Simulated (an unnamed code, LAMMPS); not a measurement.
## A frame of liquid aqueous FeCl2 from 298 K (168 atoms): geometry optimisation

Aim: bring a frame of liquid aqueous FeCl2 from 298 K (168 atoms) to a nearby minimum of the energy and see what moves.

Program: the unnamed code. Level of theory: Kohn-Sham DFT, PBE, PAW (set soft_2), plane waves. Results are calculated unless marked as measured.

**1. Set-up**

The cell holds 168 atoms: 55 O, 110 H, 1 Fe and 2 Cl. Cell: a = 11.886 Å, b = 11.886 Å, c = 11.886 Å, α = 90.0°, β = 90.0°, γ = 90.0°. 55 H2O, 1 Fe2+, 2 Cl- placed at random, at 1.1 g/cm³; overlaps pushed apart, then 10 ps at 398 K with divalent ions of Li, Roberts, Chakravorty and Merz (J. Chem. Theory Comput. 9, 2733 (2013)); Joung-Cheatham ions (J. Phys. Chem. B 112, 9020 (2008)); SPC/E water (Berendsen, Grigera and Straatsma, J. Phys. Chem. 91, 6269 (1987)). Snapshot after 20 ps at 298 K and fixed volume.

Limits known from the start: The network of contacts between molecules at the start is that of the classical potential that made the cell. The functional has no dispersion term, which matters for the binding between molecules or layers. The density was typed from a rule of thumb and may lie off the real one at this temperature. Without a Hubbard term or exact exchange, open shells on Fe are likely too delocalised. The Brillouin zone is sampled at Γ only, in a cell whose shortest periodic width is 12 Å.

**2. Single point at the start**

The forces at the start show how far the geometry lies from a minimum of this functional.

Contents of input.yaml:

```yaml
crystal:
  lattice:
    - [11.8865, 0.0, 0.0]
    - [0.0, 11.8865, 0.0]
    - [0.0, 0.0, 11.8865]
  atoms:
    - { symbol: O, position: [0.93317, 0.61613, 0.7137] }
    - { symbol: H, position: [0.95758, 0.69107, 0.74312] }
    - { symbol: H, position: [0.86131, 0.59338, 0.75106] }
    - { symbol: O, position: [0.24308, 0.85069, 0.42111] }
    [... 158 atom lines left out ...]
    - { symbol: O, position: [0.28927, 0.42586, 0.52956] }
    - { symbol: H, position: [0.33363, 0.45365, 0.46369] }
    - { symbol: H, position: [0.33214, 0.44055, 0.60044] }
    - { symbol: Fe, position: [0.07819, 0.06035, 0.23226], spin: 4.0 }
    - { symbol: Cl, position: [0.07673, 0.05133, 0.88373] }
    - { symbol: Cl, position: [0.15743, 0.66682, 0.18844] }
magnetization:
  spin_polarized: true
kpoints:
  mp_grid: { grid: [1, 1, 1] }
hamiltonian:
  xc: pbe
scf:
  occupations: { method: fermi_dirac, width: 0.025 }
  lower_state_search: "off"
output:
  forces: true
  stress: true
  populations: true
  dos:
    method: { smearing: { sigma: 0.08 } }
    de: 0.1
    projected: { site_lists: { Cl: [Cl], Fe: [Fe], H: [H], O: [O] } }
  eigenvalues: true
```

Started as:

```
$ dft run input.yaml --threads 4 --pin off --max-ram 8192MiB --backend cpu --events-out ev --progress --plain --runs-dir out
```

Elapsed: 81 s, on 4 threads of Arm Neoverse V2, shared host; peak memory 3.7 GiB; 5.3 min of CPU time.

The run gave:

- free energy: -39618.5751 eV
- free energy per atom: -235.8249 eV/atom
- SCF cycles: 27
- pressure: -1.319 GPa
- r.m.s. force component: 0.5096 eV/Å
- longest force: 1.691 eV/Å
- Fermi energy: 2.057 eV
- gap (highest filled to lowest empty level): 0.1875 eV
- levels partly filled by over 2 per cent: 1
- total moment: 4.034 μB
- absolute moment: 4.1 μB
- spilling of the projection: 0.0104

The r.m.s. force component of 0.51 eV/Å and the pressure of -1.3 GPa set the starting point.

Neighbours are counted within 1.21 Å (H-O), 2.58 Å (O-Fe).

Length of the force by element and coordination:

| element | coordination | atoms | mean length of the force (eV/Å) | spread | least | most |
| --- | --- | --- | --- | --- | --- | --- |
| Cl | all | 2 | 0.489 | 0.0418 | 0.447 | 0.531 |
| Fe | all | 1 | 1.18 | 0 | 1.18 | 1.18 |
| H | all | 110 | 0.890 | 0.308 | 0.199 | 1.55 |
| O | all | 55 | 0.680 | 0.328 | 0.138 | 1.69 |
| O | 2 | 49 | 0.612 | 0.245 | 0.138 | 1.05 |
| O | 3 | 6 | 1.24 | 0.378 | 0.520 | 1.69 |

**3. Relaxation**

With the cell held, the atoms are moved downhill towards a nearby minimum.

input.yaml, the sections that differ from step 2:

```yaml
output:
  forces: true
relax:
  f_tol: 0.03
  max_steps: 130
# crystal, magnetization, kpoints, hamiltonian, scf: as in step 2
```

It took 18 min on 4 threads; peak memory 3.6 GiB.

Relaxation path (22 of 38):

| step | energy less that of the first step (eV) | largest force component (eV/Å) |
| --- | --- | --- |
| 1 | 0.0000 | 1.4419 |
| 3 | -5.6743 | 1.4717 |
| 5 | -7.3959 | 0.8681 |
| 6 | -7.7668 | 0.2694 |
| 8 | -8.0675 | 0.4837 |
| 10 | -8.3228 | 0.5230 |
| 12 | -8.5586 | 1.0198 |
| 13 | -8.6668 | 0.8751 |
| 15 | -8.8115 | 0.2806 |
| 17 | -8.8840 | 0.1964 |
| 19 | -8.9496 | 0.2029 |
| 20 | -8.9713 | 0.4161 |
| 22 | -8.9924 | 0.1501 |
| 24 | -9.0107 | 0.1418 |
| 26 | -9.0161 | 0.0790 |
| 27 | -9.0138 | 0.2025 |
| 29 | -9.0267 | 0.1974 |
| 31 | -9.0352 | 0.2044 |
| 33 | -9.0395 | 0.0554 |
| 34 | -9.0404 | 0.0392 |
| 36 | -9.0421 | 0.0327 |
| 38 | -9.0430 | 0.0244 |

Relaxation step 27 was tried and not accepted.

The atoms that moved most (Å):

| atom | dx | dy | dz | length |
| --- | --- | --- | --- | --- |
| H108 | 1.420 | -0.315 | -0.134 | 1.461 |
| O37 | -0.552 | 0.726 | 1.019 | 1.368 |
| H86 | 0.900 | 0.276 | -0.898 | 1.301 |
| O91 | 0.861 | -0.939 | 0.131 | 1.281 |
| H93 | 0.905 | -0.893 | 0.036 | 1.271 |
| O118 | 0.434 | 1.171 | 0.221 | 1.268 |
| H135 | -0.178 | -0.727 | -0.935 | 1.197 |
| H107 | 1.083 | 0.005 | 0.486 | 1.187 |

The relaxation changed the energy by -53.8 meV/atom, and atoms moved by 0.72 Å r.m.s., 1.5 Å at most.

**4. Structure statistics after relaxation**

Bonds before and after, by the cutoffs listed below:

| pair | bonds before | bonds after | mean before (Å) | mean after (Å) | spread before (Å) | spread after (Å) |
| --- | --- | --- | --- | --- | --- | --- |
| H-O | 110 | 110 | 1.000 | 0.992 | 0.000 | 0.009 |
| O-Fe | 6 | 6 | 2.047 | 2.143 | 0.075 | 0.040 |

Density 1.10 g/cm³, 9.997 Å³ an atom.

g(r), total and by pair (bins of 0.2 Å):

| r (Å) | total | H-H | H-O | H-Cl | H-Fe | O-O | O-Cl |
| --- | --- | --- | --- | --- | --- | --- | --- |
| 0.90 | 4.68 | 0.00 | 10.90 | 0.00 | 0.00 | 0.00 | 0.00 |
| 1.10 | 0.72 | 0.00 | 1.68 | 0.00 | 0.00 | 0.00 | 0.00 |
| 1.30 | 0.00 | 0.00 | 0.00 | 0.00 | 0.00 | 0.00 | 0.00 |
| 1.50 | 0.83 | 1.89 | 0.04 | 0.00 | 0.00 | 0.00 | 0.00 |
| 1.70 | 1.12 | 0.54 | 2.08 | 0.00 | 0.00 | 0.00 | 0.00 |
| 1.90 | 0.51 | 0.06 | 1.13 | 0.00 | 0.00 | 0.00 | 0.00 |
| 2.10 | 0.64 | 1.13 | 0.07 | 4.68 | 0.00 | 0.00 | 0.00 |
| 2.30 | 0.88 | 1.94 | 0.02 | 1.72 | 0.00 | 0.00 | 0.00 |
| 2.50 | 0.43 | 0.96 | 0.00 | 0.52 | 0.00 | 0.07 | 0.00 |
| 2.70 | 0.78 | 0.50 | 0.12 | 0.00 | 8.93 | 4.11 | 0.00 |
| 2.90 | 0.74 | 0.57 | 0.74 | 0.00 | 0.71 | 1.66 | 0.00 |
| 3.10 | 1.13 | 0.72 | 1.74 | 0.00 | 0.00 | 0.36 | 5.01 |
| 3.30 | 1.02 | 0.73 | 1.50 | 0.82 | 0.00 | 0.36 | 1.65 |
| 3.50 | 1.17 | 1.06 | 1.37 | 2.71 | 0.00 | 0.75 | 0.00 |
| 3.70 | 1.21 | 1.35 | 1.21 | 1.32 | 0.00 | 0.74 | 1.34 |
| 3.90 | 1.17 | 1.35 | 1.08 | 0.80 | 0.83 | 0.95 | 0.40 |
| 4.10 | 0.91 | 0.91 | 0.89 | 0.54 | 1.09 | 1.05 | 1.09 |
| 4.30 | 1.02 | 1.14 | 0.79 | 1.47 | 0.66 | 1.37 | 1.32 |
| 4.50 | 1.01 | 1.03 | 0.86 | 0.90 | 0.30 | 1.53 | 1.48 |
| 4.70 | 1.03 | 1.02 | 0.96 | 0.98 | 1.12 | 1.36 | 1.39 |
| 4.90 | 1.04 | 0.97 | 1.13 | 0.89 | 2.27 | 0.92 | 0.76 |
| 5.10 | 0.97 | 0.90 | 1.15 | 0.93 | 0.48 | 0.63 | 0.47 |
| 5.30 | 1.00 | 0.99 | 1.00 | 1.30 | 2.17 | 0.86 | 1.09 |
| 5.50 | 0.93 | 0.95 | 0.96 | 0.30 | 0.80 | 0.77 | 0.80 |
| 5.70 | 1.06 | 1.09 | 1.04 | 1.40 | 0.55 | 0.98 | 1.85 |

Bonds by pair of elements; cutoffs follow the first minimum of g(r), held within bounds set by covalent radii, and pairs that aren't listed don't count as bonded:

| pair A-B | cutoff (Å) | bonds | mean length (Å) | spread (Å) | shortest (Å) | B about A | A about B |
| --- | --- | --- | --- | --- | --- | --- | --- |
| H-O | 1.21 | 110 | 0.992 | 0.009 | 0.97 | 1 | 2 |
| O-Fe | 2.62 | 6 | 2.14 | 0.04 | 2.08 | 0.109 | 6 |

How many atoms have how many bonded neighbours:

| element | mean | 0 | 1 | 2 | 3 | 6 |
| --- | --- | --- | --- | --- | --- | --- |
| Cl | 0 | 2 | 0 | 0 | 0 | 0 |
| Fe | 6 | 0 | 0 | 0 | 0 | 1 |
| H | 1 | 0 | 110 | 0 | 0 | 0 |
| O | 2.11 | 0 | 0 | 49 | 6 | 0 |

Bond angles, per cent of each kind in bins of 5°:

| angle (°) | H-O-H | O-Fe-O | Fe-O-H |
| --- | --- | --- | --- |
| 80–85 | 0.0 | 20.0 | 0.0 |
| 85–90 | 0.0 | 33.3 | 0.0 |
| 90–95 | 0.0 | 6.7 | 0.0 |
| 95–100 | 0.0 | 6.7 | 0.0 |
| 100–105 | 25.5 | 6.7 | 0.0 |
| 105–110 | 69.1 | 6.7 | 8.3 |
| 110–115 | 5.5 | 0.0 | 25.0 |
| 115–120 | 0.0 | 0.0 | 33.3 |
| 120–125 | 0.0 | 0.0 | 16.7 |
| 125–130 | 0.0 | 0.0 | 8.3 |
| 130–135 | 0.0 | 0.0 | 8.3 |
| 135–140 | 0.0 | 0.0 | 0.0 |
| 140–145 | 0.0 | 0.0 | 0.0 |
| 145–150 | 0.0 | 0.0 | 0.0 |
| 150–155 | 0.0 | 0.0 | 0.0 |
| 155–160 | 0.0 | 0.0 | 0.0 |
| 160–165 | 0.0 | 0.0 | 0.0 |
| 165–170 | 0.0 | 13.3 | 0.0 |
| 170–175 | 0.0 | 6.7 | 0.0 |

Bond angles (no mean is given where the spread exceeds 20°):

| angle | count | mean (°) | spread (°) |
| --- | --- | --- | --- |
| H-O-H | 55 | 106 | 2.4 |
| O-Fe-O | 15 | - | - |
| Fe-O-H | 12 | 119 | 6.5 |

Hydrogen bonds between water molecules (O–O under 3.5 Å, H–O···O angle under 30°):

| hydrogen bonds to other water | molecules |
| --- | --- |
| 0 | 0 |
| 1 | 3 |
| 2 | 5 |
| 3 | 10 |
| 4 | 34 |
| 5 | 3 |

First shells of the ions:

| ion | count | shell | mean number |
| --- | --- | --- | --- |
| Cl | 2 | H within 2.9 A | 5.5 |

Bond length by coordination (bonds to H left out):

| element | coordination | atoms | mean bond length (Å) |
| --- | --- | --- | --- |
| O | 3 | 6 | 2.14 |

Counting bonds as in the table, all Fe atoms have 6, all H atoms have 1 and 89 % of O atoms have 2 bonded neighbours. The H-O-H angle averages 106° with a spread of 2°. The 55 water molecules hold 3.53 hydrogen bonds each to other water on average, with a mean O–O distance of 2.77 Å. Ion shells in this frame: Cl 5.5 (H within 2.9 Å).

**5. Single point at the relaxed geometry**

One more single point at the end of the walk gives the fuller output and checks the residual forces.

Contents of input.yaml:

```yaml
crystal:
  lattice:
    - [11.8865, 0.0, 0.0]
    - [0.0, 11.8865, 0.0]
    - [0.0, 0.0, 11.8865]
  atoms:
    - { symbol: O, position: [0.90281, 0.62408, 0.74388] }
    - { symbol: H, position: [0.92356, 0.70469, 0.75947] }
    - { symbol: H, position: [0.8229, 0.6147, 0.76705] }
    - { symbol: O, position: [0.29059, 0.84968, 0.36168] }
    [... 158 atom lines left out ...]
    - { symbol: O, position: [0.26767, 0.41261, 0.48526] }
    - { symbol: H, position: [0.33379, 0.42374, 0.43323] }
    - { symbol: H, position: [0.29269, 0.44134, 0.55864] }
    - { symbol: Fe, position: [0.0418, 0.04747, 0.2087], spin: 4.0 }
    - { symbol: Cl, position: [0.07218, 0.11264, 0.85169] }
    - { symbol: Cl, position: [0.1855, 0.68063, 0.19182] }
magnetization:
  spin_polarized: true
kpoints:
  mp_grid: { grid: [1, 1, 1] }
hamiltonian:
  xc: pbe
scf:
  occupations: { method: fermi_dirac, width: 0.025 }
  lower_state_search: "off"
output:
  forces: true
  stress: true
  populations: true
  dos:
    method: { smearing: { sigma: 0.08 } }
    de: 0.1
    projected: { site_lists: { Cl: [Cl], Fe: [Fe], H: [H], O: [O] } }
  eigenvalues: true
  write_density: true
  write_potential: true
  volumetric_format: npy
  elf: true
```

Wall time 88 s (4 threads); peak memory 3.7 GiB; 5.8 min of CPU time.

The program notes that the exchange-correlation potential is rough where the density is thin.

Read from the output:

| Item | Value |
| --- | --- |
| free energy | -39627.6181 eV |
| free energy per atom | -235.8787 eV/atom |
| SCF cycles | 21 |
| pressure | 0.2963 GPa |
| r.m.s. force component | 0.00317 eV/Å |
| longest force | 0.03508 eV/Å |
| Fermi energy | 1.72 eV |
| gap (highest filled to lowest empty level) | 0.4849 eV |
| total moment | 4 μB |
| absolute moment | 4.061 μB |
| spilling of the projection | 0.01033 |

Löwdin charges by element and coordination (they lack the spilled electrons, 0.029 e an atom on average):

| element | coordination | atoms | mean charge (e) | spread | least | most |
| --- | --- | --- | --- | --- | --- | --- |
| Cl | all | 2 | -0.538 | 0.0125 | -0.551 | -0.526 |
| Fe | all | 1 | 1.27 | 0 | 1.27 | 1.27 |
| H | all | 110 | 0.386 | 0.0087 | 0.358 | 0.415 |
| O | all | 55 | -0.688 | 0.0145 | -0.731 | -0.663 |
| O | 2 | 49 | -0.684 | 0.0106 | -0.718 | -0.663 |
| O | 3 | 6 | -0.716 | 0.0114 | -0.731 | -0.702 |

Magnetic moments by element and coordination:

| element | coordination | atoms | mean moment (μB) | spread | least | most |
| --- | --- | --- | --- | --- | --- | --- |
| Cl | all | 2 | 6.0e-4 | 0 | 6.0e-4 | 6.0e-4 |
| Fe | all | 1 | 3.39 | 0 | 3.39 | 3.39 |
| H | all | 110 | 1.0e-4 | 3.0e-4 | 0 | 0.0016 |
| O | all | 55 | 0.002 | 0.0055 | 0 | 0.02 |
| O | 2 | 49 | 1.0e-4 | 1.0e-4 | 0 | 4.0e-4 |
| O | 3 | 6 | 0.0175 | 0.0017 | 0.0146 | 0.02 |

Density of states as counts of states in windows of 1 eV (from the Fermi level), total and the larger projections:

| from (eV) | to (eV) | total up | total down | O p | H s | O s |
| --- | --- | --- | --- | --- | --- | --- |
| -14 | -12 | 0.0 | 0.0 | 0.0 | 0.0 | 0.0 |
| -12 | -11 | 2.7 | 2.6 | 3.7 | 1.6 | 0.0 |
| -11 | -10 | 41.6 | 41.5 | 57.7 | 23.8 | 0.1 |
| -10 | -9 | 10.7 | 10.9 | 15.2 | 6.1 | 0.0 |
| -9 | -8 | 8.0 | 7.6 | 11.6 | 1.8 | 1.5 |
| -8 | -7 | 21.3 | 21.1 | 33.1 | 3.8 | 4.3 |
| -7 | -6 | 21.9 | 22.5 | 37.5 | 2.2 | 3.8 |
| -6 | -5 | 19.7 | 18.5 | 35.6 | 0.4 | 0.6 |
| -5 | -4 | 43.4 | 44.6 | 79.1 | 0.5 | 0.1 |
| -4 | -3 | 3.8 | 1.9 | 1.2 | 0.1 | 0.0 |
| -3 | -2 | 1.8 | 0.0 | 0.3 | 0.0 | 0.0 |
| -2 | -1 | 1.2 | 0.0 | 0.3 | 0.0 | 0.0 |
| -1 | 0 | 0.0 | 1.0 | 0.0 | 0.0 | 0.0 |
| 0 | 1 | 1.0 | 3.0 | 0.1 | 1.3 | 0.5 |
| 1 | 2 | 0.1 | 1.7 | 0.1 | 0.2 | 0.1 |
| 2 | 3 | 6.0 | 6.4 | 0.9 | 6.7 | 2.1 |
| 3 | 4 | 12.0 | 12.0 | 1.7 | 11.5 | 3.0 |
| 4 | 5 | 11.9 | 11.9 | 1.6 | 8.8 | 2.0 |

The curve was stored every 0.10 eV, coarse against its broadening of 0.08 eV, so these counts are rough.

Between -26 and -14 eV lie 114 more states.

The levels nearest the highest filled one (over half full), pooled over k-points and spins:

| level less the highest filled one (eV) | occupation |
| --- | --- |
| -3.26 | 1 |
| -3.15 | 1 |
| -1.93 | 1 |
| -1.83 | 1 |
| -1.59 | 1 |
| 0 | 1 |
| 0.485 | 0 |
| 0.527 | 0 |
| 1.03 | 0 |
| 1.04 | 0 |
| 1.59 | 0 |
| 2.20 | 0 |

Mean Löwdin charges: Cl -0.54, Fe +1.27, H +0.39, O -0.69 e (they miss 1.0 % of the electrons, so they add up to more than the cell's charge). The cell holds a total moment of 4.00 μB.

**6. Outcome**

| Quantity | Value |
| --- | --- |
| energy change in the relaxation | -53.83 meV/atom |
| r.m.s. displacement | 0.72 Å |
| largest displacement | 1.461 Å |
| free energy per atom | -235.8787 eV/atom |
| pressure | 0.2963 GPa |
| r.m.s. force component | 0.00317 eV/Å |
| gap (highest filled to lowest empty level) | 0.4849 eV |
| wall time of the 3 DFT runs | 20 min |

Relaxation lowers the energy by 53.8 meV/atom and moves atoms by 0.72 Å r.m.s.; the r.m.s. force component goes from 0.51 to 0.0032 eV/Å, the pressure goes from -1.3 to 0.30 GPa, and the gap from 0.188 to 0.485 eV. By the final cutoffs no bond was broken or made. First to last step the energy falls by 9.043 eV; the largest move, 1.46 Å, is that of H108. The O-Fe bonds change most in mean length: from 2.047 Å (spread 0.075) to 2.143 Å (spread 0.040). Counting bonds as in the table, all Fe atoms have 6, all H atoms have 1 and 89 % of O atoms have 2 bonded neighbours. The 55 water molecules hold 3.53 hydrogen bonds each to other water on average, with a mean O–O distance of 2.77 Å. Between filled and empty levels lie 0.485 eV (at Γ alone); a semilocal functional tends to put such gaps too low. In a disordered cell it changes from sample to sample and from frame to frame. The cell holds a total moment of 4.00 μB.

What to keep in mind: In the spin-polarised runs the search for a state of lower energy was switched off. The network of contacts between molecules at the start is that of the classical potential that made the cell; in DFT atoms moved by 0.72 Å r.m.s. The run was spin polarised, started with a moment on one atom, ending at 4.0 μB in the cell; that starting order needn't be the real material's, and it bears on forces, charges and levels. With open d shells in the cell, the gap can be one between d levels of these ions, not the gap of the host.

[Logs are printed without paths, hosts, clocks, repeated set-up lines and the standing remarks that a program may print on its own settings, such as how far it seeks lower states.]

[Hosts, paths, dates, database ids (printed as entryN), source tags and the programs' standing remarks are cut or masked in the printed files.]
